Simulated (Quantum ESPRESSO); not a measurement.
Computed results, one entry a study.

```
! title: LiCl (Fm-3m): cell and dielectric tensors by ph.x
! method: Quantum ESPRESSO plane-wave DFT, PBEsol, GBRV 1.5 PBEsol potentials; DFPT dielectric tensors, Born charges and zone-centre modes of the host (and 1 further level or step)
! program: Quantum ESPRESSO 7.5
! settings of one run: pp set GBRV 1.5 PBEsol, k points 8x8x8 Gamma-centred, cutoff 544.228 eV, 9 bands, potential files Li: li_pbesol_v1.4.uspp.F.UPF, Cl: cl_pbesol_v1.4.uspp.F.UPF, valence Li: 3.0, Cl: 7.0 e, potential kinds Li: us, Cl: us, cell from relaxed with Quantum ESPRESSO at this level in an earlier run
! cost: 2 runs, 47 s in all on 4 MPI ranks of Arm Neoverse V1, shared host (the runs of this entry)
! electronic dielectric constant, mean: 3.07
! static dielectric constant, mean: 11.74
! lowest optical mode: 204 cm⁻¹
! highest optical mode without the long-range field: 204 cm⁻¹
CELL_PARAMETERS angstrom
0.00000 2.53156 2.53156
2.53156 0.00000 2.53156
2.53156 2.53156 0.00000
ATOMIC_POSITIONS crystal
Li 0.00000 0.00000 0.00000
Cl 0.50000 0.50000 0.50000
```

[Logs are printed without paths, hosts, clocks, repeated set-up lines and the standing remarks that a program may print on its own settings, such as how far it seeks lower states.]

[Hosts, paths, dates, database ids (printed as entryN), source tags and the programs' standing remarks are cut or masked in the printed files.]
